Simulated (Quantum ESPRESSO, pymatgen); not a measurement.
# CdO (Monteponite): relaxed cells against the measured structure, part 2 of 2

The experiment: a structure determination of CdO (Monteponite) (doi:10.1007/s002690050229, 1999; from the Crystallography Open Database) gives coordinates of symmetry Fm-3m and, in the standard setting, a = 4.6963 Å, at room temperature. Of 1 other database entry left by a screen for date, conditions and known doubts (one for each paper, copies merged, outliers from papers on other subjects dropped), 1 agrees within 0.3 % on the edges; its volume differs by -0.1 %. The calculations give a static lattice, without the thermal and zero-point expansion that the measured cell holds, so a cell somewhat smaller than measured can be the better one. The base settings aren't converged: a higher cutoff moves the PBE volume by -0.4 %. How near does each level of theory come, and at what cost?

Plane-wave DFT relaxations.

So far, conv a (Å): step 2 (PBE, the base run (Quantum ESPRESSO, GBRV 1.5 ultrasoft)) 4.77; step 3 (PBEsol) 4.70; step 4 (LDA) 4.65; step 5 (vdW-DF-cx) 4.71.

### Step 6. rev-vdW-DF2

Level of this step: DFT, rev-vdW-DF2, plane waves, GBRV 1.5 ultrasoft potentials, scalar-relativistic, no spin, cell and ions relaxed at zero pressure, no thermal or zero-point expansion (Quantum ESPRESSO).

rev-vdW-DF2 pairs the second vdW-DF kernel with a softer exchange; it runs on the PBE potentials.

Contents of pw.in:

```
&control
  calculation = 'vc-relax'
  pseudo_dir = './'
  outdir = './tmp'
  disk_io = 'none'
  tstress = .true.
  tprnfor = .true.
  forc_conv_thr = 3.89e-04
  etot_conv_thr = 1.0e-4
  nstep = 60
/
&system
  ibrav = 0
  nat = 2
  ntyp = 2
  ecutwfc = 40
  ecutrho = 240
  occupations = 'smearing'
  smearing = 'fd'
  degauss = 0.00367
  input_dft = 'vdw-df2-b86r'
/
&electrons
  conv_thr = 1.0e-08
  mixing_beta = 0.4
  electron_maxstep = 120
/
&ions
/
&cell
  press_conv_thr = 0.15
/
ATOMIC_SPECIES
  Cd 112.414 cd_pbe_v1.uspp.F.UPF
  O 15.999 o_pbe_v1.2.uspp.F.UPF
CELL_PARAMETERS angstrom
  0.00000000 2.34815000 2.34815000
  2.34815000 0.00000000 2.34815000
  2.34815000 2.34815000 0.00000000
ATOMIC_POSITIONS crystal
  Cd 0.00000000 0.00000000 0.00000000
  O 0.50000000 0.50000000 0.50000000
K_POINTS automatic
  10 10 10 0 0 0
```

The run is started by

```
OMP_NUM_THREADS=1 mpirun -n 4 pw.x -nk 4 -in pw.in > pw.x.log
```

The program printed:

```text
[banner, memory and clock lines left out]
Program PWSCF v.7.5 starts

          URL

     IMPORTANT: XC functional enforced from input :
     Exchange-correlation= VDW-DF2-B86R
                           (   1   4  26   0   2   0   0)
     Any further DFT definition will be discarded
     Please, verify this is what you really want

     Message from routine setup:
     using ibrav=0 with symmetry is DISCOURAGED, use correct ibrav instead

[...]
0.00000000   0.00000000   0.00001192            0.00        0.00        1.75

     Message from routine punch:
     Nothing written, as per user request (disk_io='none')

     [... timings left out ...]
Note: The following floating-point exceptions are signalling: IEEE_UNDERFLOW_FLAG
Note: The following floating-point exceptions are signalling: IEEE_UNDERFLOW_FLAG
Note: The following floating-point exceptions are signalling: IEEE_UNDERFLOW_FLAG
Note: The following floating-point exceptions are signalling: IEEE_UNDERFLOW_FLAG
[key lines of the parts left out:]
!    total energy              =    -147.08243957 Ry
the Fermi energy is     9.8427 ev
convergence has been achieved in  10 iterations
```

Elapsed: 23 s, on 4 MPI ranks of Arm Neoverse V2, shared host; peak memory 0.36 GiB; 91 s of CPU time.

Conventional cell: a = 4.7377 Å (+0.88 %); volume 13.293 Å³ an atom.

rev-vdW-DF2: volume error +2.7 %, against +4.9 % for PBE; the edges move by 0.70 % at most.

### Step 7. PBE (QE, PseudoDojo)

Quantum ESPRESSO runs PBE again with another set of potentials, PseudoDojo 0.4.1 norm-conserving, and a cutoff of 1143 eV that wasn't tested.

pw.in: that of step 6 with these lines changed.

```diff
@@ -15,4 +15,4 @@
   ntyp = 2
-  ecutwfc = 40
-  ecutrho = 240
+  ecutwfc = 84
+  ecutrho = 336
   occupations = 'smearing'
@@ -20,3 +20,2 @@
   degauss = 0.00367
-  input_dft = 'vdw-df2-b86r'
 /
@@ -33,4 +32,4 @@
 ATOMIC_SPECIES
-  Cd 112.414 cd_pbe_v1.uspp.F.UPF
-  O 15.999 o_pbe_v1.2.uspp.F.UPF
+  Cd 112.414 Cd.upf
+  O 15.999 O.upf
 CELL_PARAMETERS angstrom
```

The program printed:

```text
[banner, memory and clock lines left out]
Program PWSCF v.7.5 starts

          URL

     Message from routine setup:
     using ibrav=0 with symmetry is DISCOURAGED, use correct ibrav instead

     G-vector sticks info

     bravais-lattice index     =            0
     lattice parameter (alat)  =       6.2754  a.u.
     unit-cell volume          =     174.7447 (a.u.)^3
     number of atoms/cell      =            2
[...]
Total force =     0.000000     Total SCF correction =     0.000000

     Computing stress (Cartesian axis) and pressure

          total   stress  (Ry/bohr**3)                   (kbar)     P=        4.67
[...]
-0.00000000   0.00003177   0.00000000           -0.00        4.67        0.00
  -0.00000000  -0.00000000   0.00003177           -0.00       -0.00        4.67

     Message from routine punch:
     Nothing written, as per user request (disk_io='none')

     [... timings left out ...]
[key lines of the parts left out:]
!    total energy              =    -383.72472996 Ry
the Fermi energy is    12.7844 ev
convergence has been achieved in  11 iterations
```

It took 23 s on 4 MPI ranks; peak memory 0.29 GiB.

Conventional cell: a = 4.7139 Å (+0.38 %); volume 13.094 Å³ an atom.

The last calculation, on a fresh basis, leaves +0.47 GPa. That residue limits the comparison, and a cutoff test may show a larger error.

PBE (QE, PseudoDojo): volume error +1.1 %, against +4.9 % for PBE; the edges move by 1.20 % at most; the base run's own cutoff isn't converged, which accounts for part at most of it.

### Step 8. PBE-D3(BJ)

A dispersion term is added to PBE, to see how much it pulls the cell in.

pw.in: that of step 7 with these lines changed.

```diff
@@ -15,4 +15,4 @@
   ntyp = 2
-  ecutwfc = 84
-  ecutrho = 336
+  ecutwfc = 40
+  ecutrho = 240
   occupations = 'smearing'
@@ -20,2 +20,5 @@
   degauss = 0.00367
+  vdw_corr = 'dft-d3'
+  dftd3_version = 4
+  dftd3_threebody = .false.
 /
@@ -32,4 +35,4 @@
 ATOMIC_SPECIES
-  Cd 112.414 Cd.upf
-  O 15.999 O.upf
+  Cd 112.414 cd_pbe_v1.uspp.F.UPF
+  O 15.999 o_pbe_v1.2.uspp.F.UPF
 CELL_PARAMETERS angstrom
```

The program printed:

```text
[banner, memory and clock lines left out]
Program PWSCF v.7.5 starts

          URL

     Message from routine setup:
     using ibrav=0 with symmetry is DISCOURAGED, use correct ibrav instead

     G-vector sticks info

     bravais-lattice index     =            0
     lattice parameter (alat)  =       6.2754  a.u.
     unit-cell volume          =     174.7447 (a.u.)^3
     number of atoms/cell      =            2
[...]
-0.00000000  -0.00000000   0.00001045           -0.00       -0.00        1.54

     Message from routine punch:
     Nothing written, as per user request (disk_io='none')

     [... timings left out ...]
Note: The following floating-point exceptions are signalling: IEEE_UNDERFLOW_FLAG
Note: The following floating-point exceptions are signalling: IEEE_UNDERFLOW_FLAG
Note: The following floating-point exceptions are signalling: IEEE_UNDERFLOW_FLAG
Note: The following floating-point exceptions are signalling: IEEE_UNDERFLOW_FLAG
[key lines of the parts left out:]
!    total energy              =    -147.06616513 Ry
the Fermi energy is    10.0255 ev
convergence has been achieved in  10 iterations
```

Elapsed: 7.2 s, on 4 MPI ranks; peak memory 0.32 GiB.

Conventional cell: a = 4.7330 Å (+0.78 %); volume 13.253 Å³ an atom.

PBE-D3(BJ): volume error +2.4 %, against +4.9 % for PBE; the edges move by 0.80 % at most.

### Step 9. All runs together

| run | Δa (%) | ΔV (%) | wall time |
| --- | --- | --- | --- |
| PBE | +1.59 | +4.9 | 7.3 s |
| PBEsol | +0.07 | +0.2 | 6 s |
| LDA | -1.04 | -3.1 | 7.1 s |
| vdW-DF-cx | +0.31 | +0.9 | 22 s |
| rev-vdW-DF2 | +0.88 | +2.7 | 23 s |
| PBE (QE, PseudoDojo) | +0.38 | +1.1 | 23 s |
| PBE-D3(BJ) | +0.78 | +2.4 | 7.2 s |

Quantum ESPRESSO times are on 4 MPI ranks of Arm Neoverse V2, shared host.

### Step 10. What came out

```yaml
measured_volume: 12.947 Å³ an atom
range_over_the_levels_shown_base_settings: -3.1 to +4.9 %
a_pbesol: 4.6996 Å (measured 4.6963 Å)
```

Among the levels shown here at base settings, second runs of a level in another program or with other potentials apart, nearest the measured volume is PBEsol (+0.2 %) and furthest PBE (+4.9 %). Thermal and zero-point motion add to the measured volume, from a few tenths of a percent in stiff or open networks to a few percent in soft salts, soft metals and crystals of the lightest elements, and a static lattice lacks it, so the fair target lies somewhat below the measured value, by an amount that wasn't calculated. The order among levels that lie close together is therefore not settled, and convergence was looked at for the base level at most. LDA and PBE bracket the measured volume, as they mostly do. Dispersion changes the volume by -2.5 points in PBE-D3(BJ). PBE (QE, PseudoDojo) lands -3.7 points from the PBE run with GBRV potentials; the base run's own cutoff isn't converged, which accounts for part at most of it. A further PBE run with a higher cutoff moved an edge by 0.14 % and the volume by -0.4 %, so the base settings aren't converged to better than that, and agreement or rank within it isn't safe. Among the Quantum ESPRESSO levels shown, wall times run from 6 s (PBEsol) to 23 s (rev-vdW-DF2); they depend on the number of relaxation steps and on a shared host as well as on the functional. The series held 9 more runs that this account leaves out, of which 2 used unsound settings on purpose. A further level at base settings is among them, so «nearest», «furthest» and the ranges hold for the levels shown alone.

[Logs are printed without paths, hosts, clocks, repeated set-up lines and the standing remarks that a program may print on its own settings, such as how far it seeks lower states.]

[Hosts, paths, dates, database ids (printed as entryN), source tags and the programs' standing remarks are cut or masked in the printed files.]

[Quantum ESPRESSO's closing line is left out.]
